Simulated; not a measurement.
# CaS (Fm-3m): H_S, q = +1

How does the lattice of CaS (Fm-3m) respond to H_S at charge +1, and which states lie at the filling edge? The model is a cell of 64 host atoms with 1 S taken out and 1 H put in.

Calculated with an electronic-structure code; plane-wave PAW DFT, LDA; relaxation and single points of a defect supercell at fixed charge in a uniform background.

### Step 1. The structure

The cell holds 64 atoms: 32 Ca, 31 S and 1 H. Its edges and angles: a = 11.128 Å, b = 11.128 Å, c = 11.128 Å, α = 90.0°, β = 90.0°, γ = 90.0°. It derives from CaS (space group Fm-3m). Nearest the centre at fractional (0.250, 0.500, 0.500): H31 at 0.00 Å, Ca12 at 2.78 Å, Ca19 at 2.78 Å, Ca25 at 2.78 Å, Ca28 at 2.78 Å, Ca27 at 2.78 Å, Ca57 at 2.78 Å, S14 at 3.93 Å. The cell carries charge +1.

Structure file:

```xyz
64
Lattice="11.1282 0.0000 0.0000 0.0000 11.1282 0.0000 0.0000 0.0000 11.1282" Properties=species:S:1:pos:R:3 pbc="T T T"
Ca    0.0000    0.0000    0.0000
Ca    0.0000    2.7821    2.7821
Ca    2.7821    0.0000    2.7821
Ca    2.7821    2.7821    0.0000
S     0.0000    0.0000    2.7821
S     0.0000    2.7821    0.0000
S     2.7821    0.0000    0.0000
S     2.7821    2.7821    2.7821
Ca    0.0000    0.0000    5.5641
Ca    0.0000    2.7821    8.3462
Ca    2.7821    0.0000    8.3462
Ca    2.7821    2.7821    5.5641
S     0.0000    0.0000    8.3462
S     0.0000    2.7821    5.5641
S     2.7821    0.0000    5.5641
S     2.7821    2.7821    8.3462
Ca    0.0000    5.5641    0.0000
Ca    0.0000    8.3462    2.7821
Ca    2.7821    5.5641    2.7821
Ca    2.7821    8.3462    0.0000
S     0.0000    5.5641    2.7821
S     0.0000    8.3462    0.0000
S     2.7821    5.5641    0.0000
S     2.7821    8.3462    2.7821
Ca    0.0000    5.5641    5.5641
Ca    0.0000    8.3462    8.3462
Ca    2.7821    5.5641    8.3462
Ca    2.7821    8.3462    5.5641
S     0.0000    5.5641    8.3462
S     0.0000    8.3462    5.5641
H     2.7821    5.5641    5.5641
S     2.7821    8.3462    8.3462
Ca    5.5641    0.0000    0.0000
Ca    5.5641    2.7821    2.7821
Ca    8.3462    0.0000    2.7821
Ca    8.3462    2.7821    0.0000
S     5.5641    0.0000    2.7821
S     5.5641    2.7821    0.0000
S     8.3462    0.0000    0.0000
S     8.3462    2.7821    2.7821
Ca    5.5641    0.0000    5.5641
Ca    5.5641    2.7821    8.3462
Ca    8.3462    0.0000    8.3462
Ca    8.3462    2.7821    5.5641
S     5.5641    0.0000    8.3462
S     5.5641    2.7821    5.5641
S     8.3462    0.0000    5.5641
S     8.3462    2.7821    8.3462
Ca    5.5641    5.5641    0.0000
Ca    5.5641    8.3462    2.7821
Ca    8.3462    5.5641    2.7821
Ca    8.3462    8.3462    0.0000
S     5.5641    5.5641    2.7821
S     5.5641    8.3462    0.0000
S     8.3462    5.5641    0.0000
S     8.3462    8.3462    2.7821
Ca    5.5641    5.5641    5.5641
Ca    5.5641    8.3462    8.3462
Ca    8.3462    5.5641    8.3462
Ca    8.3462    8.3462    5.5641
S     5.5641    5.5641    8.3462
S     5.5641    8.3462    5.5641
S     8.3462    5.5641    5.5641
S     8.3462    8.3462    8.3462
```

The host's dielectric constants go in as inputs: 5.32 for the electrons alone, 11.01 with the ions, computed on the host (DFPT, PBEsol, on the LDA cell), and a cell off the functional's own equilibrium shifts the ionic part.

The cell's shortest repeat is 11.1 Å.

### Step 2. Geometry, LDA

Random displacements of about 0.05 Å break the site symmetry at the start, so that the relaxation can reach a distorted minimum if there is one. Forces are taken at the zone centre alone. The cell holds 1 electron fewer than the neutral one, with a uniform background that keeps it neutral on the whole.

Contents of qp1.relax_smeared/input.yaml:

```yaml
crystal:
  lattice:
    - [5.5641246, 0.0, 0.0]
    - [0.0, 5.5641246, 0.0]
    - [0.0, 0.0, 5.5641246]
  atoms:
    - { symbol: Ca, position: [0.0, 0.0, 0.0] }
    - { symbol: Ca, position: [0.0, 0.5, 0.5] }
    - { symbol: Ca, position: [0.5, 0.0, 0.5] }
    - { symbol: Ca, position: [0.5, 0.5, 0.0] }
    - { symbol: S, position: [0.0, 0.0, 0.5] }
    - { symbol: S, position: [0.0, 0.5, 0.0] }
    - { symbol: S, position: [0.5, 0.0, 0.0] }
    - { symbol: S, position: [0.5, 0.5, 0.5] }
  supercell: [2, 2, 2]
  defects: [{ substitution: { at: 30, symbol: H } }]
total_charge: 1
basis:
  ecutwfc: 420
  xc_grid: 2
hamiltonian:
  xc: lda
kpoints:
  mp_grid: { grid: [1, 1, 1] }
scf:
  occupations: { method: fermi_dirac, width: 0.01 }
  max_iter: 60
output:
  forces: true
  charged_corrections: { epsilon: 5.32, static_epsilon: 11.01 }
relax:
  f_tol: 0.01
  max_steps: 80
  random_displacement: { amplitude: 0.05, seed: 7 }
checkpoint:
  write: "../qp1.relax_smeared.run"
  compress: false
  write_wavefunctions: true
  write_every: 100000
```

Run with:

```console
$ dft run input.yaml --threads 4 --pin off --max-ram 7536MiB --backend cpu --events-out ev --progress --plain --runs-dir out
```

Numbers of over 12 decimals in the logs are rounded to 6 here.

The program printed:

```text
[... repeated set-up lines and file paths are left out, and long positions are rounded to six places ...]
Engine: dft, x86_64-unknown-linux-gnu
Pseudopotentials: kind: paw
Pseudopotential: Ca, paw, valence charge 10, recommended cutoff 420 eV (normal), Ca.paw
Pseudopotential: S, paw, valence charge 6, recommended cutoff 420 eV (normal), S.paw
Pseudopotential: H, paw, valence charge 1, recommended cutoff 420 eV (normal), H.paw
Functional definition: SPW92
  exchange = slater_x
  correlation = pw_c
Crystal: 64 atoms, lattice volume = 1378.099 Å³
Basis set: ecut = 420 eV, 26961 PW (Γ), exchange–correlation on 150×150×150 points (8 copies of the dense FFT grid, shifted against one another)
Bands: 317, of which v1, the nominal top of the filled ones, is band 253 counted from 1 (252 counted from 0)
Symmetry: 1 space group operations
k-points: 1
Non-local potential: Ca, projectors of the file, l = 0: 3, l = 1: 2, l = 2: 2
Non-local potential: S, projectors of the file, l = 0: 2, l = 1: 2, l = 2: 2
Non-local potential: H, projectors of the file, l = 0: 2, l = 1: 1
PAW form: soft (Blöchl's): semilocal exchange-correlation on the pseudo side does not see the compensation charge
PAW frozen core: Ca, regenerated for the run's functional, and the local potential with it (the file was generated under x = pbe(κ = 0.804, μ = 0.219515), c = pbe(β = 0.066725))
PAW frozen core: S, regenerated for the run's functional, and the local potential with it (the file was generated under x = pbe(κ = 0.804, μ = 0.219515), c = pbe(β = 0.066725))
PAW one-centre angular grid: Ca, 110 points (default); XC on 64 Gauss nodes
PAW one-centre angular grid: S, 110 points (default); XC on 64 Gauss nodes
PAW one-centre angular grid: H, 110 points (default); XC on 64 Gauss nodes
Initial density: superposition of atomic densities (neutral atoms scaled as one to the charged cell's electrons: chi_scale 0, normalization atom), corrected by the library's trained network
Initial wavefunctions: pseudopotential atomic-orbital guess
Functional: x = slater, c = lda
SCF iter   1: F=—  HF=-83841.960795 eV  |F-HF|=—  |Δ(HF+E_count)|=         —  Δρ=5.26e-3  dr2=3.71e-1  ethr=1.77e-3  ⟨swp⟩=7.0  Hψ=1320  notcnv=0  defer=51
preconditioner: auto → Resta (q_TF=auto, 2.309 Å⁻¹)  ε∞=2.8  [insulator: Δε(μ)=1.920 eV  Ē_g=15.482 eV  σ=0.010 eV  W_gap=1.00  n_scr=256 (ndim 8)  ℏωp=21.0 eV  f_vac=0.000  D(μ)=0.00/eV (n_scr^D=0)  ε∞_Penn≈2.8]
SCF iter   2: F=—  HF=-83841.886807 eV  |F-HF|=—  |Δ(HF+E_count)|=   7.40e-2  Δρ=2.70e-3  dr2=7.05e-2  ethr=7.32e-5  ⟨swp⟩=3.0  Hψ=470  notcnv=0  defer=55
SCF iter   3: F=—  HF=-83841.868924 eV  |F-HF|=—  |Δ(HF+E_count)|=   1.79e-2  Δρ=5.40e-4  dr2=5.17e-3  ethr=1.39e-5  ⟨swp⟩=2.0  Hψ=364  notcnv=0  defer=55
SCF iter   4: F=—  HF=-83841.868095 eV  |F-HF|=—  |Δ(HF+E_count)|=   8.29e-4  Δρ=1.24e-4  dr2=2.74e-4  ethr=1.02e-6  ⟨swp⟩=3.0  Hψ=718  notcnv=0  defer=55
SCF iter   5: F=—  HF=-83841.865757 eV  |F-HF|=—  |Δ(HF+E_count)|=   2.34e-3  Δρ=3.52e-5  dr2=1.42e-5  ethr=5.42e-8  ⟨swp⟩=2.0  Hψ=356  notcnv=0  defer=55
SCF iter   6: F=-83841.865758 eV  HF=-83841.865758 eV  |F-HF|=2.51e-7  |Δ(HF+E_count)|=   1.05e-6  Δρ=7.43e-6  dr2=1.01e-6  ethr=4.94e-10  ⟨swp⟩=4.0  Hψ=920  notcnv=0
SCF 1 converged in 6 iterations: F = -83841.865758 eV  dr2 = 1.01e-6
  greatest PAW one-centre occupation: 0.996 electrons in one spin orbital (limit 2), on the Ca atom at site 18 (counted from 0), in its partial waves of l = 0
relax step   1: F+E_penalty+E_count = -83841.86575811 eV  Δ(F+E_penalty+E_count) = +0.000e0 eV  max|allowed force component| = 6.040e-1 eV/Å  Δτ_max = 0.0000 Å  (6 SCF iters, dr2 threshold 2.50e-6 eV, accepted)
[... the SCF cycles and remarks between the steps are left out from here to the last step ...]
relax step   2: F+E_penalty+E_count = -83841.81616777 eV  Δ(F+E_penalty+E_count) = +4.959e-2 eV  max|allowed force component| = 7.721e-1 eV/Å  Δτ_max = 0.1941 Å  (6 SCF iters, dr2 threshold 2.28e-5 eV, rejected (line search))
relax step   3: F+E_penalty+E_count = -83842.49316682 eV  Δ(F+E_penalty+E_count) = -6.274e-1 eV  max|allowed force component| = 3.935e-2 eV/Å  Δτ_max = 0.0849 Å  (7 SCF iters, accepted)
relax step   4: F+E_penalty+E_count = -83842.49728336 eV  Δ(F+E_penalty+E_count) = -4.117e-3 eV  max|allowed force component| = 5.764e-3 eV/Å  Δτ_max = 0.0414 Å  (6 SCF iters, accepted)
SCF iter   1: F=—  HF=-83842.499808 eV  |F-HF|=—  |Δ(HF+E_count)|=         —  Δρ=9.80e-5  dr2=2.76e-4  ethr=5.93e-7  ⟨swp⟩=4.0  Hψ=650  notcnv=0  defer=55
SCF iter   2: F=—  HF=-83842.499726 eV  |F-HF|=—  |Δ(HF+E_count)|=   8.23e-5  Δρ=4.84e-5  dr2=6.20e-5  ethr=5.46e-8  ⟨swp⟩=2.0  Hψ=417  notcnv=0  defer=55
SCF iter   3: F=—  HF=-83842.497368 eV  |F-HF|=—  |Δ(HF+E_count)|=   2.36e-3  Δρ=8.73e-6  dr2=2.16e-6  ethr=1.23e-8  ⟨swp⟩=3.0  Hψ=466  notcnv=0  defer=55
SCF iter   4: F=—  HF=-83842.497368 eV  |F-HF|=—  |Δ(HF+E_count)|=   4.52e-7  Δρ=2.34e-6  dr2=1.24e-7  ethr=4.27e-10  ⟨swp⟩=3.0  Hψ=484  notcnv=0  defer=55
SCF iter   5: F=-83842.497368 eV  HF=-83842.497368 eV  |F-HF|=3.36e-9  |Δ(HF+E_count)|=   3.39e-9  Δρ=8.35e-7  dr2=1.33e-8  ethr=1.98e-11  ⟨swp⟩=4.0  Hψ=917  notcnv=0
SCF 5 converged in 5 iterations: F = -83842.497368 eV  dr2 = 1.33e-8
relax step   5: F+E_penalty+E_count = -83842.49736765 eV  Δ(F+E_penalty+E_count) = -8.430e-5 eV  max|allowed force component| = 6.643e-3 eV/Å  Δτ_max = 0.0120 Å  (5 SCF iters, accepted)
NSCF: frozen V_eff on 1 k-points
the band table was solved once a step of the walk had ended and its energy, with any forces and stress, was formed, with the checks that follow a solve (1436 applications of the Hamiltonian). They found nothing against the state; [...]
SCF converged after 5 iterations
Free energy (F): -83842.497368 eV
Harris-Foulkes:  -83842.497368 eV  (|F-HF|=3.36e-9)
Internal energy: -83842.497368 eV  (E = F + TS)
E sigma→0 (E₀):  -83842.497368 eV
Fermi energy:    7.367505 eV
--- Per-component energies (eV) ---
  E_band       = -4052.633063
  E_kinetic    = 12303.623699
  E_local      = -25754.238470  (includes V_loc(G=0)·N_el)
  E_nonlocal   = 3048.626650
  E_hartree    = 8438.575451
  E_xc         = -7376.981339
  E_vxc        = -8246.145727  (∫ρ·V_xc dr)
  E_paw        = -43755.789263  (= ΣΔE_a)
  E_vpaw       = -2281.648645  (= ΣTr[D̂ρ^β])
  E_aug_tail   = -0.001106  (compensation charges beyond the density's cutoff)
  E_ewald      = -30760.123418
  E_core_change = 13.810428  (= ΣΔE_core)
  E_smearing   = -0.000000  (= −TS)
  E_closure    = -0.000000  (closes the sum)
  E_deformation_potential = 15.292027  (in the stress; not in F)
  Σ components = -83842.497368   (vs F -83842.497368, Δ=0.00e0)
--- Forces (eV/Å), atoms counted from 1 ---
  atom   1  Ca    -0.00009905    -0.00002060     0.00038279
  atom   2  Ca     0.00077164     0.00003467     0.00057776
  [... 9 atoms left out ...]
  atom  12  Ca     0.00089905     0.00432998    -0.00083398
  [... 1 atom left out ...]
  atom  14  S     -0.00199057    -0.00075340     0.00041868
  [... 4 atoms left out ...]
  atom  19  Ca    -0.00032555    -0.00204781     0.00251430
  [... 1 atom left out ...]
  atom  21  S     -0.00111285     0.00055694    -0.00116379
  [... 3 atoms left out ...]
  atom  25  Ca     0.00009349    -0.00269108    -0.00098669
  [... 1 atom left out ...]
  atom  27  Ca    -0.00089331    -0.00211778     0.00441996
  atom  28  Ca    -0.00006353     0.00664337    -0.00080145
  [... 2 atoms left out ...]
  atom  31  H      0.00011784     0.00145198     0.00112588
  [... 21 atoms left out ...]
  atom  53  S      0.00069244     0.00076587    -0.00045922
  [... 3 atoms left out ...]
  atom  57  Ca     0.00169770    -0.00230045    -0.00122587
  [... 7 atoms left out ...]
  max |Σ_I F_I| component: 4.39e-6 eV/Å
--- Charged-cell corrections in eV (Makov–Payne, q = +1.000 e, ε = 11.010) ---
  F (periodic)     = -83842.497368  (uncorrected; the corrections below are reported, never added to it)
  E_corr1          = +0.166730  (monopole, q²α_M/2εL)
  F Makov-Payne    = -83842.330638  (F + E_corr1; no measured alignment; for a localised charge, not one spread in a band: unchecked)
  no potential alignment in this run, which stands beside a crystal: run the host's input off dft write-host-input, and read the two finished runs by dft place-levels (neither reads a slab, a wire or a sheet, whose cell leaves a vacuum)
--- Band table (eV) ---
  k-point 0: bands = ["-32.4428", "-32.4387", "-32.4382", "-32.4380", [... 309 left out ...] "11.7347", "11.7348", "11.7566", "11.8319"]
--- Relaxed structure (5 steps of the walk, 4 accepted, 0 SCFs on fresh bases) ---
  F+E_penalty+E_count = -83842.49736765 eV   max|allowed force component| = 6.643e-3 eV/Å
  atoms:
    - { symbol: Ca, position: [-0.000173, -0.000480, -7.154256004076497e-5] }
    - { symbol: Ca, position: [-8.890891885177543e-6, 0.249148, 0.249545] }
    [... 9 atoms left out ...]
    - { symbol: Ca, position: [0.250360, 0.244102, 0.499935] }
    [... 1 atom left out ...]
    - { symbol: S, position: [0.002924, 0.252044, 0.499933] }
    [... 4 atoms left out ...]
    - { symbol: Ca, position: [0.250387, 0.499549, 0.244597] }
    [... 1 atom left out ...]
    - { symbol: S, position: [0.002918, 0.499523, 0.252459] }
    [... 3 atoms left out ...]
    - { symbol: Ca, position: [-0.004835, 0.499554, 0.499942] }
    [... 1 atom left out ...]
    - { symbol: Ca, position: [0.250391, 0.499549, 0.754921] }
    - { symbol: Ca, position: [0.250379, 0.754416, 0.499934] }
    [... 2 atoms left out ...]
    - { symbol: H, position: [0.250444, 0.499772, 0.500077] }
    [... 21 atoms left out ...]
    - { symbol: S, position: [0.497855, 0.499519, 0.252444] }
    [... 3 atoms left out ...]
    - { symbol: Ca, position: [0.505498, 0.499546, 0.499940] }
    [... 7 atoms left out ...]
```

Elapsed: 15 s, on 4 threads of AMD EPYC 9R45, shared host; peak memory 1.5 GiB.

Step by step:

```tsv
step	energy less that of the first step (eV)	largest force component (eV/Å)
1	0.0000	0.6040
2	0.0496	0.7721
3	-0.6274	0.0394
4	-0.6315	0.0058
5	-0.6316	0.0066
```

Relaxation step 2 was tried and not accepted.

The atoms that moved most (Å, from the sites as typed, ahead of the random displacement, the mean shift of all atoms taken out):

```tsv
atom	dx	dy	dz	length
Ca12	0.000	-0.060	0.000	0.060
Ca19	0.000	0.000	-0.059	0.059
Ca25	-0.058	0.000	0.000	0.058
Ca57	0.057	0.000	0.000	0.057
Ca27	0.000	0.000	0.056	0.056
Ca28	0.000	0.055	0.000	0.055
S8	0.000	0.028	0.028	0.040
S14	0.028	0.028	0.000	0.040
```

The largest force component ends at 0.0066 eV/Å, within the tolerance of 0.01 eV/Å. The energy fell by 0.63 eV, counted from the randomly displaced start.

Neighbours of H31 at the end:

```tsv
atom	distance (Å)
Ca28	2.834
Ca27	2.836
Ca57	2.838
Ca25	2.841
Ca19	2.843
Ca12	2.845
S32	3.892
S62	3.893
S61	3.893
S30	3.894
S24	3.894
S29	3.894
S53	3.895
S16	3.896
S46	3.896
S21	3.896
```

(Continued in part 2 of 2.)

[Logs are printed without paths, hosts, clocks, repeated set-up lines and the standing remarks that a program may print on its own settings, such as how far it seeks lower states.]

[Hosts, paths, dates, database ids (printed as entryN), source tags and the programs' standing remarks are cut or masked in the printed files.]

[A defect's name tells the site on which it was built; relaxed atoms can leave that site.]

[For some hosts the program warned that the k-mesh of the response run may be too coarse for force constants and the static dielectric constant; such warnings are not shown here.]
